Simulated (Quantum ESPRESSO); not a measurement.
# Angle-resolved view of monolayer T-HfS2, strain -2 %, part 3 of 4

How far below the vacuum do the levels of monolayer T-HfS2, strain -2 % lie, and where along the normal do they sit? Spin–orbit coupling is left out of the bands unless a step names it.

Quantum ESPRESSO 7.5; DFT, PBEsol, plane waves, ultrasoft GBRV pseudopotentials, scalar-relativistic.

So far, gap on the k-mesh (eV): step 2 (relaxing the atoms) 1.04; step 3 (self-consistent run) 1.05.

### Step 5. Bands by layer

The bands are solved at chosen points on the fixed potential, and their plane-wave coefficients give each state's share by layer.

The input, bands.in:

```
&control
  calculation = 'bands'
  prefix = 'pes'
  outdir = './tmp'
  pseudo_dir = './pp'
  verbosity = 'high'
/
&system
  ibrav = 0
  nat = 3
  ntyp = 2
  ecutwfc = 40.0
  ecutrho = 200.0
  occupations = 'smearing'
  nbnd = 20
  smearing = 'fd'
  degauss = 0.00147
/
&electrons
  conv_thr = 1.8e-08
  mixing_beta = 0.3
  electron_maxstep = 120
  mixing_mode = 'local-TF'
  diago_full_acc = .true.
/
ATOMIC_SPECIES
S 32.0600 s_pbesol_v1.4.uspp.F.UPF
Hf 178.4900 hf_pbesol_v1.uspp.F.UPF
CELL_PARAMETERS angstrom
 3.566870820 0.000000000 0.000000000
 -1.783435410 3.088999300 0.000000000
 0.000000000 0.000000000 17.858804990
ATOMIC_POSITIONS crystal
S 0.333333330 0.666666670 0.581390940
Hf 0.000000000 0.000000000 0.500000000
S 0.666666670 0.333333330 0.418609060
K_POINTS crystal
48
 0.33333333 0.33333333 0.00000000 1
 0.31666667 0.31666667 0.00000000 1
 0.30000000 0.30000000 0.00000000 1
 0.28333333 0.28333333 0.00000000 1
 0.26666667 0.26666667 0.00000000 1
 0.25000000 0.25000000 0.00000000 1
 ! [... 40 more points ...]
 0.36666667 0.26666667 0.00000000 1
 0.35000000 0.30000000 0.00000000 1
```

Started as:

```sh
OMP_NUM_THREADS=1 mpirun -n 4 pw.x -nk 4 -in bands.in > bands.out
```

Log:

```text
[banner, memory and clock lines left out]
Program PWSCF v.7.5 starts

          URL

     Atomic positions and unit cell read from directory:
     ./tmp/pes.save/

     Message from routine setup:
     using ibrav=0 with symmetry is DISCOURAGED, use correct ibrav instead

     G-vector sticks info

     bravais-lattice index     =            0
     lattice parameter (alat)  =       6.7404  a.u.
     unit-cell volume          =    1327.8658 (a.u.)^3
     number of atoms/cell      =            3
     number of atomic types    =            2
     number of electrons       =        24.00
     number of Kohn-Sham states=           20
     kinetic-energy cutoff     =      40.0000  Ry
     charge density cutoff     =     200.0000  Ry
     Exchange-correlation= SLA  PW   PSX  PSC
                           (   1   4  10   8   0   0   0)

     celldm(1)=   6.740409  celldm(2)=   0.000000  celldm(3)=   0.000000
     celldm(4)=   0.000000  celldm(5)=   0.000000  celldm(6)=   0.000000

     crystal axes: (cart. coord. in units of alat)
               a(1) = (   1.000000   0.000000   0.000000 )
               a(2) = (  -0.500000   0.866025   0.000000 )
               a(3) = (   0.000000   0.000000   5.006855 )

     reciprocal axes: (cart. coord. in units 2 pi/alat)
               b(1) = (  1.000000  0.577351 -0.000000 )
               b(2) = (  0.000000  1.154701  0.000000 )
               b(3) = (  0.000000 -0.000000  0.199726 )

     PseudoPot. # 1 for S  read from file:
     ./pp/s_pbesol_v1.4.uspp.F.UPF
     Pseudo is Ultrasoft + core correction, Zval =  6.0
     Generated by new atomic code, or converted to UPF format
     Using radial grid of  907 points,  6 beta functions with:
                l(1) =   0
                l(2) =   0
                l(3) =   1
                l(4) =   1
                l(5) =   2
                l(6) =   2
     Q(r) pseudized with  8 coefficients,  rinner =    1.300   1.300   1.300
                                                       1.300   1.300

     PseudoPot. # 2 for Hf read from file:
     ./pp/hf_pbesol_v1.uspp.F.UPF
     Pseudo is Ultrasoft + core correction, Zval = 12.0
     Generated by new atomic code, or converted to UPF format
     Using radial grid of  921 points,  8 beta functions with:
                l(1) =   0
                l(2) =   0
                l(3) =   0
                l(4) =   1
                l(5) =   1
                l(6) =   2
                l(7) =   2
                l(8) =   3
     Q(r) pseudized with  6 coefficients,  rinner =    1.200   1.200   1.200
                                                       1.200   1.200   1.200
                                                       1.200

     atomic species   valence    mass     pseudopotential
     S                 6.00    32.06000     S ( 1.00)
     Hf               12.00   178.49000     Hf( 1.00)

     12 Sym. Ops., with inversion, found

                                    s                        frac. trans.

      isym =  1     identity

 cryst.   s( 1) = (     1          0          0      )
                  (     0          1          0      )
                  (     0          0          1      )

 cart.    s( 1) = (  1.0000000  0.0000000  0.0000000 )
                  (  0.0000000  1.0000000  0.0000000 )
                  (  0.0000000  0.0000000  1.0000000 )

      isym =  2     180 deg rotation - cart. axis [1,0,0]

 cryst.   s( 2) = (     1          0          0      )
                  (    -1         -1          0      )
                  (     0          0         -1      )

 cart.    s( 2) = (  1.0000000  0.0000000  0.0000000 )
                  (  0.0000000 -1.0000000  0.0000000 )
                  (  0.0000000  0.0000000 -1.0000000 )

      isym =  3     120 deg rotation - cryst. axis [0,0,1]

 cryst.   s( 3) = (     0          1          0      )
                  (    -1         -1          0      )
                  (     0          0          1      )

 cart.    s( 3) = ( -0.5000000 -0.8660258  0.0000000 )
                  (  0.8660250 -0.5000000  0.0000000 )
                  (  0.0000000  0.0000000  1.0000000 )

      isym =  4     120 deg rotation - cryst. axis [0,0,-1]

 cryst.   s( 4) = (    -1         -1          0      )
                  (     1          0          0      )
                  (     0          0          1      )

 cart.    s( 4) = ( -0.5000000  0.8660258  0.0000000 )
                  ( -0.8660250 -0.5000000  0.0000000 )
                  (  0.0000000  0.0000000  1.0000000 )

      isym =  5     180 deg rotation - cryst. axis [0,1,0]

 cryst.   s( 5) = (    -1         -1          0      )
[...]
cart.    s( 5) = ( -0.5000000 -0.8660258  0.0000000 )
[...]
isym =  6     180 deg rotation - cryst. axis [1,1,0]

 cryst.   s( 6) = (     0          1          0      )
[...]
cart.    s( 6) = ( -0.5000000  0.8660258  0.0000000 )
[...]
isym =  7     inversion

 cryst.   s( 7) = (    -1          0          0      )
[...]
cart.    s( 7) = ( -1.0000000  0.0000000  0.0000000 )
[...]
isym =  8     inv. 180 deg rotation - cart. axis [1,0,0]

 cryst.   s( 8) = (    -1          0          0      )
[...]
cart.    s( 8) = ( -1.0000000  0.0000000  0.0000000 )
[...]
isym =  9     inv. 120 deg rotation - cryst. axis [0,0,1]

 cryst.   s( 9) = (     0         -1          0      )
[...]
cart.    s( 9) = (  0.5000000  0.8660258  0.0000000 )
[...]
isym = 10     inv. 120 deg rotation - cryst. axis [0,0,-1]

 cryst.   s(10) = (     1          1          0      )
[...]
cart.    s(10) = (  0.5000000 -0.8660258  0.0000000 )
[...]
isym = 11     inv. 180 deg rotation - cryst. axis [0,1,0]

 cryst.   s(11) = (     1          1          0      )
                  (     0         -1          0      )
                  (     0          0          1      )

 cart.    s(11) = (  0.5000000  0.8660258  0.0000000 )
                  (  0.8660250 -0.5000000  0.0000000 )
                  (  0.0000000  0.0000000  1.0000000 )

      isym = 12     inv. 180 deg rotation - cryst. axis [1,1,0]

 cryst.   s(12) = (     0         -1          0      )
                  (    -1          0          0      )
                  (     0          0          1      )

 cart.    s(12) = (  0.5000000 -0.8660258  0.0000000 )
                  ( -0.8660250 -0.5000000  0.0000000 )
                  (  0.0000000  0.0000000  1.0000000 )

   Cartesian axes

     site n.     atom                  positions (alat units)
[...]
k(    8) = (   0.2166667   0.3752779   0.0000000), wk =   0.0416667
        k(    9) = (   0.2000000   0.3464103   0.0000000), wk =   0.0416667
        k(   10) = (   0.1833333   0.3175428   0.0000000), wk =   0.0416667
        k(   11) = (   0.1666667   0.2886753   0.0000000), wk =   0.0416667
        k(   12) = (   0.1500000   0.2598077   0.0000000), wk =   0.0416667
        k(   13) = (   0.1333333   0.2309402   0.0000000), wk =   0.0416667
        k(   14) = (   0.1166667   0.2020727   0.0000000), wk =   0.0416667
        k(   15) = (   0.1000000   0.1732052   0.0000000), wk =   0.0416667
        k(   16) = (   0.0833333   0.1443376   0.0000000), wk =   0.0416667
[...]
cryst. coord.
[...]
k(   41) = (   0.4666667   0.0666667   0.0000000), wk =   0.0416667
        k(   42) = (   0.4500000   0.1000000   0.0000000), wk =   0.0416667
        k(   43) = (   0.4333333   0.1333333   0.0000000), wk =   0.0416667
        k(   44) = (   0.4166667   0.1666667   0.0000000), wk =   0.0416667
        k(   45) = (   0.4000000   0.2000000   0.0000000), wk =   0.0416667
        k(   46) = (   0.3833333   0.2333333   0.0000000), wk =   0.0416667
        k(   47) = (   0.3666667   0.2666667   0.0000000), wk =   0.0416667
        k(   48) = (   0.3500000   0.3000000   0.0000000), wk =   0.0416667

     Dense  grid:    63511 G-vectors     FFT dimensions: (  32,  32, 160)

     Smooth grid:    45453 G-vectors     FFT dimensions: (  27,  27, 135)

     Dynamical RAM for                 wfc:       1.73 MB

     Dynamical RAM for     wfc (w. buffer):       1.73 MB

     Dynamical RAM for           str. fact:       1.94 MB

     Dynamical RAM for           local pot:       0.00 MB

     Dynamical RAM for          nlocal pot:       5.37 MB

     Dynamical RAM for                qrad:       5.45 MB

     Dynamical RAM for          rho,v,vnew:       6.66 MB

     Dynamical RAM for           G-vectors:       3.98 MB

     Dynamical RAM for          h,s,v(r/c):       0.07 MB

     Dynamical RAM for          <psi|beta>:       0.02 MB

     Dynamical RAM for                 psi:       3.46 MB

     Dynamical RAM for                hpsi:       3.46 MB

     Dynamical RAM for                spsi:       3.46 MB

     Dynamical RAM for      wfcinit/wfcrot:       3.47 MB

     Dynamical RAM for           addusdens:      92.79 MB

     Check: negative core charge=   -0.000015

     The potential is recalculated from file :
     ./tmp/pes.save/charge-density

     negative rho (up, down):  1.118E-01 0.000E+00
     Starting wfcs are   21 randomized atomic wfcs

     Band Structure Calculation
     Davidson diagonalization with overlap

     Computing kpt #:     1  of    12 on this pool

     Computing kpt #:     2  of    12 on this pool

     Computing kpt #:     3  of    12 on this pool

     Computing kpt #:     4  of    12 on this pool

     Computing kpt #:     5  of    12 on this pool

     Computing kpt #:     6  of    12 on this pool

     Computing kpt #:     7  of    12 on this pool

     Computing kpt #:     8  of    12 on this pool

     Computing kpt #:     9  of    12 on this pool

     Computing kpt #:    10  of    12 on this pool

     Computing kpt #:    11  of    12 on this pool

     Computing kpt #:    12  of    12 on this pool

     ethr =  7.50E-11,  avg # of iterations = 61.5

     End of band structure calculation

          k = 0.3333 0.5774 0.0000 (  5661 PWs)   bands (ev):

   -63.4772 -32.2302 -32.2302 -32.1369 -13.1760 -13.1760  -5.6205  -5.3532
    -5.3532  -3.7204  -3.7204  -3.6278   1.1169   1.9076   1.9076   4.3168
     4.3168   6.2532   7.3324   7.5981

          k = 0.3167 0.5485 0.0000 (  5673 PWs)   bands (ev):

   -63.4772 -32.2417 -32.2175 -32.1371 -13.2031 -13.1567  -5.7073  -5.3558
    -5.2356  -3.7920  -3.7238  -3.5549   1.0912   1.7895   2.0539   4.1074
     4.5462   6.2484   7.1457   7.4562

          k = 0.3000 0.5196 0.0000 (  5675 PWs)   bands (ev):

   -63.4773 -32.2506 -32.2045 -32.1378 -13.2284 -13.1567  -5.8187  -5.3506
    -5.0470  -3.8788  -3.7538  -3.4415   1.0427   1.6688   2.2244   3.9231
     4.7921   6.2346   6.8746   7.2110

          k = 0.2833 0.4907 0.0000 (  5671 PWs)   bands (ev):

   -63.4775 -32.2565 -32.1915 -32.1388 -13.2513 -13.1786  -5.8903  -5.3420
    -4.8536  -3.9441  -3.8118  -3.3160   0.9921   1.5483   2.3785   3.7822
     5.0284   6.2111   6.6046   6.9269

          k = 0.2667 0.4619 0.0000 (  5677 PWs)   bands (ev):

   -63.4778 -32.2591 -32.1788 -32.1404 -13.2711 -13.2240  -5.9124  -5.3341
    -4.6704  -3.9775  -3.8951  -3.1816   0.9416   1.4300   2.4952   3.6889
     5.2076   6.1672   6.3720   6.6566

          k = 0.2500 0.4330 0.0000 (  5663 PWs)   bands (ev):

   -63.4782 -32.2581 -32.1664 -32.1423 -13.2925 -13.2875  -5.8836  -5.3300
    -4.5099  -3.9947  -3.9726  -3.0409   0.8872   1.3157   2.5745   3.6233
     5.2470   6.0575   6.2327   6.4506

          k = 0.2333 0.4041 0.0000 (  5661 PWs)   bands (ev):

   -63.4787 -32.2536 -32.1553 -32.1439 -13.3825 -13.3003  -5.8065  -5.3297
    -4.3995  -4.0825  -3.9268  -2.8966   0.8265   1.2069   2.6310   3.5513
     5.1037   5.8330   6.1747   6.3506

          k = 0.2167 0.3753 0.0000 (  5653 PWs)   bands (ev):

   -63.4793 -32.2456 -32.1512 -32.1394 -13.4909 -13.3095  -5.6877  -5.3303
    -4.4045  -4.0888  -3.8415  -2.7530   0.7623   1.1058   2.6725   3.4568
     4.8488   5.5499   6.0640   6.2994

          k = 0.2000 0.3464 0.0000 (  5655 PWs)   bands (ev):

[...]
4.5532   5.2599   5.8534   6.1986

          k = 0.1833 0.3175 0.0000 (  5653 PWs)   bands (ev):

[...]
4.2515   4.9812   5.5933   6.0097

          k = 0.1667 0.2887 0.0000 (  5661 PWs)   bands (ev):

[...]
3.9643   4.7202   5.3245   5.7853

          k = 0.1500 0.2598 0.0000 (  5673 PWs)   bands (ev):

[...]
3.7088   4.4800   5.0662   5.5529

          k = 0.1333 0.2309 0.0000 (  5669 PWs)   bands (ev):

[...]
3.5022   4.2622   4.8268   5.3204

          k = 0.1167 0.2021 0.0000 (  5657 PWs)   bands (ev):

[...]
3.5981   4.0695   4.6097   5.0890

          k = 0.1000 0.1732 0.0000 (  5677 PWs)   bands (ev):

[...]
3.6767   3.9142   4.4163   4.8591

          k = 0.0833 0.1443 0.0000 (  5667 PWs)   bands (ev):

[...]
3.6593   3.8675   4.2471   4.6349

[...]
k = 0.4667 0.3464 0.0000 (  5706 PWs)   bands (ev):

[...]
4.6942   4.7945   5.9876   6.7794

          k = 0.4500 0.3753 0.0000 (  5690 PWs)   bands (ev):

[...]
4.7724   5.0092   6.0168   7.0071

          k = 0.4333 0.4041 0.0000 (  5678 PWs)   bands (ev):

[...]
4.8575   5.2935   6.0573   7.2453

          k = 0.4167 0.4330 0.0000 (  5680 PWs)   bands (ev):

[...]
4.9192   5.6214   6.1070   7.2879

          k = 0.4000 0.4619 0.0000 (  5670 PWs)   bands (ev):

   -63.4776 -32.2747 -32.1715 -32.1391 -13.3643 -13.0672  -6.2373  -5.2214
    -4.4723  -4.0086  -3.8123  -3.2639   0.5130   2.1468   2.2680   3.8984
     4.9249   5.9772   6.1585   7.3076

          k = 0.3833 0.4907 0.0000 (  5677 PWs)   bands (ev):

   -63.4774 -32.2650 -32.1868 -32.1382 -13.3093 -13.0927  -6.0760  -5.2734
    -4.7361  -3.9402  -3.8019  -3.3475   0.7400   2.0006   2.2015   3.9040
     4.8558   6.2018   6.3493   7.3884

          k = 0.3667 0.5196 0.0000 (  5673 PWs)   bands (ev):

   -63.4773 -32.2542 -32.2021 -32.1375 -13.2567 -13.1199  -5.9016  -5.3131
    -5.0006  -3.8634  -3.7695  -3.4468   0.9378   1.8855   2.1184   3.9809
     4.7166   6.2314   6.7268   7.5074

          k = 0.3500 0.5485 0.0000 (  5675 PWs)   bands (ev):

   -63.4772 -32.2425 -32.2168 -32.1371 -13.2108 -13.1480  -5.7265  -5.3396
    -5.2324  -3.7801  -3.7383  -3.5530   1.0738   1.8426   2.0189   4.1229
     4.5283   6.2480   7.0922   7.6026

     XML data file, pseudopotentials, collected wavefunctions

                                        0.00s GPU  (     853 calls)
```

Run time: 24 s. Hardware: 4 MPI ranks of Arm Neoverse V2, shared host; 95 s of CPU time.

A(k,E), total over k along the path and E. Zero: valence-band maximum.

Values in eV⁻¹, 12 rows by 16 columns, each cell a mean:
```
0.21 0.67 1.28 1.24 1.41 1.52 1.26 1.43 1.25 0.94 0.40 0.65 1.05 0.69 0.32 0.20
1.57 0.91 0.47 0.74 0.84 0.30 0.20 0.22 0.51 1.32 1.57 1.20 0.81 1.17 1.57 1.63
1.02 1.43 1.55 1.43 1.43 1.58 1.22 1.44 1.45 0.57 0.15 0.09 0.08 0.11 0.52 0.96
0.10 0.13 0.22 0.40 0.57 1.00 1.48 1.23 0.90 0.84 0.67 0.39 0.31 0.74 0.49 0.11
0.05 0.06 0.07 0.10 0.13 0.21 0.51 0.31 0.17 0.18 0.32 0.58 0.65 0.21 0.07 0.06
0.09 0.12 0.36 0.82 1.21 1.97 1.64 1.94 1.68 1.28 0.65 0.34 0.31 0.17 0.11 0.09
1.25 1.10 0.97 1.08 1.29 0.72 0.77 0.65 0.94 0.72 1.28 1.59 1.61 1.67 1.21 1.24
1.54 2.10 2.23 1.62 1.20 1.31 1.59 1.49 1.17 1.66 1.69 1.76 1.82 1.86 2.16 1.55
2.13 1.46 1.55 1.82 1.53 0.77 0.35 0.49 1.24 1.63 1.28 0.94 0.88 0.92 1.14 2.07
0.52 0.75 0.41 0.18 0.27 0.66 0.79 0.75 0.46 0.23 0.62 0.83 0.69 0.78 0.87 0.57
0.06 0.06 0.05 0.04 0.04 0.05 0.05 0.05 0.05 0.04 0.06 0.12 0.28 0.19 0.09 0.06
0.03 0.03 0.02 0.02 0.02 0.02 0.02 0.02 0.02 0.02 0.02 0.03 0.03 0.03 0.03 0.03
```
Columns: k along the path (Å⁻¹) from 0 to 2.78; rows upwards: E (eV) from -7.14 to 5.28.

A(k,E), top over k along the path and E. Zero: valence-band maximum.

Values in eV⁻¹, 12 rows by 16 columns, each cell a mean:
```
0.03 0.09 0.19 0.25 0.34 0.38 0.31 0.35 0.31 0.22 0.07 0.06 0.06 0.05 0.04 0.03
0.21 0.09 0.05 0.10 0.15 0.06 0.04 0.05 0.10 0.21 0.19 0.08 0.03 0.06 0.13 0.21
0.11 0.22 0.26 0.25 0.24 0.27 0.23 0.26 0.23 0.08 0.02 0.01 0.01 0.02 0.08 0.11
0.01 0.02 0.04 0.07 0.09 0.13 0.15 0.14 0.14 0.14 0.12 0.08 0.06 0.15 0.09 0.02
0.01 0.01 0.02 0.02 0.03 0.05 0.16 0.09 0.04 0.04 0.06 0.12 0.13 0.04 0.01 0.01
0.03 0.03 0.12 0.27 0.37 0.61 0.55 0.63 0.51 0.40 0.20 0.10 0.09 0.05 0.03 0.03
0.39 0.35 0.31 0.32 0.38 0.21 0.21 0.18 0.28 0.21 0.39 0.49 0.50 0.51 0.37 0.39
0.46 0.60 0.62 0.44 0.30 0.27 0.31 0.30 0.26 0.44 0.44 0.47 0.49 0.52 0.63 0.46
0.58 0.39 0.40 0.46 0.36 0.17 0.08 0.11 0.29 0.40 0.35 0.28 0.28 0.28 0.32 0.56
0.15 0.21 0.11 0.04 0.07 0.17 0.20 0.19 0.11 0.06 0.16 0.21 0.17 0.20 0.23 0.16
0.02 0.02 0.01 0.01 0.01 0.01 0.01 0.01 0.01 0.01 0.01 0.03 0.07 0.05 0.02 0.02
0.01 0.01 0.01 0.01 0.01 0.01 0.01 0.01 0.01 0.01 0.01 0.01 0.01 0.01 0.01 0.01
```
Columns: k along the path (Å⁻¹) from 0 to 2.78; rows upwards: E (eV) from -7.14 to 5.28.

[end of part 3 of 4]

[Logs are printed without paths, hosts, clocks, repeated set-up lines and the standing remarks that a program may print on its own settings, such as how far it seeks lower states.]

[Hosts, paths, dates, database ids (printed as entryN), source tags and the programs' standing remarks are cut or masked in the printed files.]

[Maps of the electrostatic potential energy from the unnamed code leave out the sawtooth potential of an applied field or a dipole correction, so their vacuum need not be flat; work functions include it.]
